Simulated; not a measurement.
# V_O (site 1) in ZnP2O6 (C2/c): charge-transition levels and formation energies

Wanted: the transition levels of a vacancy in ZnP2O6 (C2/c), from a cell of 72 host atoms with 1 O taken out.

Program: an electronic-structure code. Level of theory: place-levels on PBEsol runs: charge-transition levels and formation energies with image-charge correction and potential alignment at the atomic sites. Results are calculated unless marked as measured.

## 1. The starting structure

The cell holds 71 atoms: 8 Zn, 16 P and 47 O. Its edges and angles: a = 10.196 Å, b = 9.464 Å, c = 13.214 Å, α = 50.2°, β = 61.9°, γ = 84.4°. It derives from ZnP2O6 (space group C2/c). Nearest the centre at fractional (0.479, 0.676, 0.447): P13 at 1.51 Å, Zn6 at 2.04 Å, Zn3 at 2.22 Å, O50 at 2.54 Å, O61 at 2.55 Å, O29 at 2.59 Å, O67 at 2.75 Å, O69 at 2.81 Å.

Known beforehand: the electronic dielectric constant, (2.92, 3.00, 2.95), and the static one, principal values (6.01, 7.97, 7.97), from a response run on this crystal (DFPT, PBEsol) at that run's own cell.

The cell's shortest repeat is 9.5 Å.

## 2. The runs of each charge state

Levels follow from differences of total energies between charge states, each relaxed by itself.

Each atom starts 0.05 Å or so off its site in a random direction. Forces are taken at one point at (¼, ¼, ¼). The cell holds 1 electron more than the neutral one, with a uniform background that keeps it neutral on the whole. The electron count is odd, so at least one spin is unpaired; this run locks the moment at 1 μB.

The sampling was tested on the host first: at the k-points planned (1x1x1 shifted 0.25 0.25 0.25) its energy lies 0.001 eV an atom from the dense-mesh value, under the bound of 0.02 eV set for this test; that bounds the host's error, not the defect's.

One state's input; the others differ in charge, spin, start and seed, and in occupations where the table says so.

File qm1_M1.relax/input.yaml:

```yaml
crystal:
  lattice:
    - [-1.57311879, 8.88955154, 4.73855647]
    - [8.20324943, 0.0, 4.7203215]
    - [9.77636822, 8.88955154, -0.01823498]
  atoms:
    - { symbol: Zn, position: [0.18413438, 0.06586562, 0.43413438] }
    - { symbol: Zn, position: [0.18413438, 0.06586562, 0.93413438] }
    - { symbol: Zn, position: [0.68413438, 0.56586562, 0.43413438] }
    - { symbol: Zn, position: [0.68413438, 0.56586562, 0.93413438] }
[... 2 atom lines left out ...]
    - { symbol: Zn, position: [0.81586562, 0.93413438, 0.06586562] }
    - { symbol: Zn, position: [0.81586562, 0.93413438, 0.56586562] }
[... 5 atom lines left out ...]
    - { symbol: P, position: [0.4399619, 0.81578982, 0.96996012] }
[... 4 atom lines left out ...]
    - { symbol: P, position: [0.78003988, 0.97571184, 0.3100381] }
    - { symbol: P, position: [0.78003988, 0.97571184, 0.8100381] }
[... 2 atom lines left out ...]
    - { symbol: P, position: [0.5600381, 0.18421018, 0.03003988] }
[... 5 atom lines left out ...]
    - { symbol: O, position: [0.35707653, 0.95037941, 0.39922367] }
    - { symbol: O, position: [0.35707653, 0.95037941, 0.89922367] }
[... 3 atom lines left out ...]
    - { symbol: O, position: [0.35077633, 0.4566796, 0.89292347] }
[... 4 atom lines left out ...]
    - { symbol: O, position: [0.64292347, 0.04962059, 0.10077633] }
    - { symbol: O, position: [0.64292347, 0.04962059, 0.60077633] }
[... 2 atom lines left out ...]
    - { symbol: O, position: [0.69737734, 0.64712822, 0.22947684] }
    - { symbol: O, position: [0.69737734, 0.64712822, 0.72947684] }
[... 6 atom lines left out ...]
    - { symbol: O, position: [0.59663666, 0.94198595, 0.40989306] }
[... 1 atom line left out ...]
    - { symbol: O, position: [0.15989306, 0.80148433, 0.34663666] }
[... 8 atom lines left out ...]
    - { symbol: O, position: [0.34010694, 0.69851567, 0.65336334] }
[... 5 atom lines left out ...]
    - { symbol: O, position: [0.52052316, 0.3239824, 0.55262266] }
[... 1 atom line left out ...]
    - { symbol: O, position: [0.30262266, 0.35287178, 0.77052316] }
    - { symbol: O, position: [0.80262266, 0.85287178, 0.27052316] }
    - { symbol: O, position: [0.80262266, 0.85287178, 0.77052316] }
  supercell: [1, 1, 1]
  defects: [{ vacancy: 44 }]
total_charge: -1
basis:
  ecutwfc: 420
  xc_grid: 2
hamiltonian:
  xc: pbesol
kpoints:
  mp_grid: { grid: [1, 1, 1], shift: [0.25, 0.25, 0.25] }
magnetization:
  spin_polarized: true
  initial_magnetization: 1
  spin_locking: { lock_magnetization: hard }
scf:
  occupations: { method: fixed }
  max_iter: 100
output:
  forces: true
  charged_corrections:
    epsilon: [2.92, 3.0, 2.95]
    static_epsilon: [[6.07, 0.0, -0.33], [0.0, 7.97, 0.0], [-0.33, 0.0, 7.91]]
relax:
  f_tol: 0.02
  max_steps: 80
  random_displacement: { amplitude: 0.05, seed: 1268 }
checkpoint:
  write: "../qm1_M1.relax.run"
  compress: false
  write_wavefunctions: true
  write_every: 100000
```

Run with:

```console
$ dft run input.yaml --threads 4 --pin off --max-ram 7536MiB --backend cpu --events-out ev --progress --plain --runs-dir out
```

Defect states can disperse in a cell of this size, so the energy is taken again at a 2×2×2 shifted mesh, on the relaxed structure.

The run of this state that the levels use, under PBEsol:

File qm1_M1.point/input.yaml:

```yaml
crystal:
  checkpoint: "../qm1_M1.relax.run"
  host: checkpoint
total_charge: -1
basis:
  ecutwfc: 420
  xc_grid: 2
hamiltonian:
  xc: pbesol
kpoints:
  mp_grid: { grid: [2, 2, 2], shift: [0.5, 0.5, 0.5] }
magnetization:
  spin_polarized: true
  initial_magnetization: 1
  spin_locking: { lock_magnetization: hard }
scf:
  occupations: { method: fermi_dirac, width: 0.01 }
  max_iter: 100
output:
  forces: true
  eigenvalues: true
  charged_corrections:
    epsilon: [2.92, 3.0, 2.95]
    static_epsilon: [[6.07, 0.0, -0.33], [0.0, 7.97, 0.0], [-0.33, 0.0, 7.91]]
    defect_position: [0.479477, 0.676018, 0.447377]
  eigenstates: { localisation: true }
  populations: true
  efg: {}
checkpoint:
  read: "../qm1_M1.relax.run"
  write: "../qm1_M1.point.run"
  compress: false
  write_wavefunctions: false
  write_every: 100000
```

Relaxations under PBEsol at one point at (¼, ¼, ¼); times on 4 threads of Arm Neoverse V2, shared host:

| charge | moment (μB) | occupations | outcome | steps | largest displacement against the far atoms (Å) | time |
| --- | --- | --- | --- | --- | --- | --- |
| −1 | 1 | fixed | converged | 23 | 0.50 | 7.5 min |
| 0 | 0 | fixed | converged | 11 | 0.24 | 1.8 min |
| +1 | 1 | fixed | converged | 8 | 0.19 | 2.7 min |
| +2 | 0 | fixed | converged | 18 | 1.41 | 3.3 min |

Single points under PBEsol at a 2×2×2 shifted mesh; times on 4 threads of Arm Neoverse V2, shared host:

| charge | moment (μB) | occupations | outcome | time |
| --- | --- | --- | --- | --- |
| −1 | 1 | fermi-dirac | converged | 2.7 min |
| 0 | 0 | fermi-dirac | converged | 77 s |
| +1 | 1 | fermi-dirac | converged | 2.4 min |
| +2 | 0 | fermi-dirac | converged | 77 s |

Distances (Å) from the ideal centre to the nearest atoms after relaxation with PBEsol:

| charge | moment (μB) | 1. | 2. | 3. | 4. | 5. | 6. |
| --- | --- | --- | --- | --- | --- | --- | --- |
| −1 | 1 | P 1.08 | Zn 1.92 | Zn 2.32 | O 2.40 | O 2.43 | O 2.69 |
| 0 | 0 | P 1.33 | Zn 1.98 | Zn 2.41 | O 2.48 | O 2.55 | O 2.57 |
| +1 | 1 | P 1.67 | Zn 2.23 | Zn 2.41 | O 2.60 | O 2.63 | O 2.66 |
| +2 | 0 | Zn 2.26 | Zn 2.41 | O 2.53 | O 2.66 | O 2.66 | O 2.78 |

## 3. Placing the levels, PBEsol

A charged cell interacts with its images and the background, and its potential has another zero than the host's. place-levels removes the first by a point-charge model, screened by the static dielectric constant since the ions have relaxed around the charge, and the second by comparing potentials at atoms far from the defect.

The host is a run of the defect-free crystal in the same cutoffs, grids and k-points, so that basis and sampling errors cancel in part in the differences. Its band edges come from a run of the primitive cell that searches the zone for them. The host is run in a cell of 36 atoms on a matching mesh. Chemical potentials are energies per atom of O (O2 molecule), run with the same functional and cutoff.

File levels.point.yaml:

```yaml
host:
  run: host.point.run
  levels_from: { run: edges.point.run }
states: [qm1_M1.point.run, q0.point.run, qp1_M1.point.run, qp2.point.run]
geometry_from:
  qm1_M1.point.run: qm1_M1.relax.run
  q0.point.run: q0.relax.run
  qp1_M1.point.run: qp1_M1.relax.run
  qp2.point.run: qp2.relax.run
  host.point.run: host.relax.run
chemical_potentials:
  O:
    energy: -558.282649
    dataset: "<sha256 of the dataset>"
epsilon: [2.92, 3.0, 2.95]
static_epsilon:
  - [6.07, 0.0, -0.33]
  - [0.0, 7.97, 0.0]
  - [-0.33, 0.0, 7.91]
vertical:
  - { from: qm1_M1.point.run, to: qm1_M1.point_neutral.run }
  - { from: qp1_M1.point.run, to: qp1_M1.point_neutral.run }
  - { from: qp2.point.run, to: qp2.point_neutral.run }
```

Run with:

```console
$ dft place-levels levels.point.yaml -- --threads 4 --pin off --max-ram 7536MiB
```

Numbers of over 12 decimals in the logs are rounded to 6 here.

Log:

```text
[... repeated set-up lines and file paths are left out, and long positions are rounded to six places ...]
(+2/+1) 1.072 eV above the valence edge, 3.752 eV under the conduction edge; not on the lower envelope
(+1/0) 0.792 eV above the valence edge, 4.032 eV under the conduction edge; not on the lower envelope
(0/-1) 5.070 eV above the valence edge, in the conduction band
(+2/0) 0.932 eV above the valence edge, 3.892 eV under the conduction edge: charges between them are lowest nowhere
formation energy of charge +2: +2.152 eV with the Fermi level at the valence edge
formation energy of charge +1: +3.223 eV with the Fermi level at the valence edge
formation energy of charge 0: +4.015 eV with the Fermi level at the valence edge
formation energy of charge -1: +9.085 eV with the Fermi level at the valence edge
vertical -1 to 0: no energy, since no alignment is typed
  the change from vertical[0].from (qm1_M1.point.run) to vertical[0].to (qm1_M1.point_neutral.run): by its potential at epsilon [2.92, 3, 2.95] it stands at 0.404 0.722 0.474, with an rms radius of about 2.0 Å (1.3 1.4 0.7 Å across the planes of the cell's [...]
vertical +1 to 0: no energy, since no alignment is typed
  the change from vertical[1].from (qp1_M1.point.run) to vertical[1].to (qp1_M1.point_neutral.run): by its potential at epsilon [2.92, 3, 2.95] it stands at 0.426 0.789 0.464, with an rms radius of about 1.4 Å (0.9 1.0 0.5 Å across the planes of the cell's [...]
vertical +2 to 0: no energy, since no alignment is typed
  the change from vertical[2].from (qp2.point.run) to vertical[2].to (qp2.point_neutral.run): by its potential at epsilon [2.92, 3, 2.95] it stands at 0.462 0.103 0.536, with an rms radius of about 4.1 Å (2.2 3.0 1.7 Å across the planes of the cell's [...]
  edges by pbesol of host.levels_from (edges.point.run), its mesh sampled to repeats of 29.96 Å (the valence edge +0.046 eV and the conduction edge -0.388 eV from those of the host's own run), gap 4.823 eV; the host is sampled to repeats of 20.39 Å
  the defect's cells are sampled to repeats of 20.39 Å, like sampling
  charge +2: -64484.1155 eV with its correction of +0.827 eV, at epsilon [[6.07, 0, -0.33], [0, 7.97, 0], [-0.33, 0, 7.91]], aligned at sites: -0.1895 eV, mean over 34 atomic sites at or beyond 4.73 Å from the defect at [0.4795, 0.6760, 0.4474], with [...]
  charge +1: -64478.7235 eV with its correction of +0.162 eV, at epsilon [[6.07, 0, -0.33], [0, 7.97, 0], [-0.33, 0, 7.91]], aligned at sites: -0.1400 eV, mean over 34 atomic sites at or beyond 4.73 Å from the defect at [0.4795, 0.6760, 0.4474], with [...]
  charge 0: +0.000 eV for its dipole among its images, +0.013 omitted
  charge -1: -64464.2209 eV with its correction of +0.372 eV, at epsilon [[6.07, 0, -0.33], [0, 7.97, 0], [-0.33, 0, 7.91]], aligned at sites: -0.0700 eV, mean over 34 atomic sites at or beyond 4.73 Å from the defect at [0.4795, 0.6760, 0.4474], with [...]
  of states[3] (qp2.point.run): it parts from the run at its places by a charge that spreads by about 3 Å along one vector (1.2 Å or more is wide), by its potential at epsilon [2.92, 3, 2.95], taken for that of held ions (one typed too small widens it), where [...]
  of states[2] (qp1_M1.point.run): its displacements don't fall off away from the defect: farther atoms stand 0.043 Å off the host's places. [...]
  of states[1] (q0.point.run): its displacements don't fall off away from the defect: farther atoms stand 0.032 Å off the host's places. [...]
  of states[0] (qm1_M1.point.run): it parts from the run at its places by a charge that spreads by about 1.4 Å along one vector (1.2 Å or more is wide), by its potential at epsilon [2.92, 3, 2.95], taken for that of held ions (one typed too small widens it), [...]
  of vertical[0].from (qm1_M1.point.run): it parts from the run at its places by a charge that spreads by about 1.4 Å along one vector (1.2 Å or more is wide), by its potential at epsilon [2.92, 3, 2.95], taken for that of held ions (one typed too small [...]
  of vertical[1].from (qp1_M1.point.run): its displacements don't fall off away from the defect: farther atoms stand 0.043 Å off the host's places. [...]
  of vertical[1].to (qp1_M1.point_neutral.run): its displacements don't fall off away from the defect: farther atoms stand 0.043 Å off the host's places. [...]
  of vertical[2].from (qp2.point.run): it parts from the run at its places by a charge that spreads by about 3 Å along one vector (1.2 Å or more is wide), by its potential at epsilon [2.92, 3, 2.95], taken for that of held ions (one typed too small widens [...]
```

Wall time 0.4 s (4 threads of Arm Neoverse V2, shared host).

Under PBEsol the gap is 4.82 eV, (+2/+1) 1.07, (+1/0) 0.79, (0/−1) 5.07 (outside the gap) eV; the steps are inverted, so the lowest state changes at (+2/0) 0.93 eV.

Levels between the charges placed, in eV above the valence top:

|  | gap (eV) | (+2/+1) | (+1/0) | (0/−1) |
| --- | --- | --- | --- | --- |
| PBEsol | 4.82 | 1.07 | 0.79 | 5.07 |

Corrections by state:

| charge | moment (μB) | image terms and alignment (eV) | band filling (eV) | ε used | over the lowest of its charge, as the program ranks them, band filling apart (eV) |
| --- | --- | --- | --- | --- | --- |
| +2 | 0.0 | 0.827 | - | principal values (6.01, 7.97, 7.97) | 0.000 |
| +1 | 1.0 | 0.162 | - | principal values (6.01, 7.97, 7.97) | 0.000 |
| 0 | 0.0 | 0.000 | - | - | 0.000 |
| −1 | 1.0 | 0.372 | - | principal values (6.01, 7.97, 7.97) | 0.000 |

The charged structures listed were also run neutral, and place-levels reads from each pair, by the potential or the spins, how wide the charge is by which they differ; that can be the carrier of either run.

| charge | rms radius (Å) | spread where it is widest against the cell (Å) | wide from (Å) | reading |
| --- | --- | --- | --- | --- |
| +2 | 4.1 | 2.95 | 1.20 | wide |
| +1 | 1.4 | 0.96 | 1.20 | narrow |
| −1 | 2.0 | 1.41 | 1.20 | wide |

The neutral runs of these pairs need not share the spin of the lowest neutral state, and very wide values only mean spread over the cell.

From the program's caveats on the states, each cut to its opening words:

- charge +2: it parts from the run at its places by a charge that spreads by about 3 Å along one vector (1.2 Å or more is wide), by its potential at epsilon [2.92, 3, [...]
- charge +2: the far atoms show a dipole or second moment of the defect's charge, for which the correction takes or leaves out 0.525 eV: further moments aren't read, and [...]
- charge +1 (1 μB): its displacements don't fall off away from the defect: farther atoms stand 0.043 Å off the host's places
- charge 0: its displacements don't fall off away from the defect: farther atoms stand 0.032 Å off the host's places
- charge −1 (1 μB): it parts from the run at its places by a charge that spreads by about 1.4 Å along one vector (1.2 Å or more is wide), by its potential at epsilon [2.92, 3, [...]

Chemical potentials of the elements' reference phases, run alike. Formation energies (elemental references), with the Fermi level at the valence top and at the conduction bottom (gap 4.82 eV):

| charge | at valence top (eV) | at conduction bottom (eV) | correction included (eV) |
| --- | --- | --- | --- |
| +2 | 2.15 | 11.80 | 0.83 |
| +1 | 3.22 | 8.05 | 0.16 |
| 0 | 4.02 | 4.02 | 0.00 |
| −1 | 9.09 | 4.26 | 0.37 |

(Fermi level (eV), lowest formation energy (eV)): (0.00, 2.15), (0.44, 3.03), (0.88, 3.90), (1.31, 4.02), (1.75, 4.02), (2.19, 4.02), (2.63, 4.02), (3.07, 4.02), (3.51, 4.02), (3.95, 4.02), (4.39, 4.02), (4.82, 4.02)

(Part 1 of 2 ends here.)

[Logs are printed without paths, hosts, clocks, repeated set-up lines and the standing remarks that a program may print on its own settings, such as how far it seeks lower states.]

[Hosts, paths, dates, database ids (printed as entryN), source tags and the programs' standing remarks are cut or masked in the printed files.]

[Where a table of states has a column of steps, it counts the stored structures, which are thinned; the runs took as many ionic steps or more.]

[A defect's name tells the site on which it was built; relaxed atoms can leave that site.]

[For some hosts the program warned that the k-mesh of the response run may be too coarse for force constants and the static dielectric constant; such warnings are not shown here.]
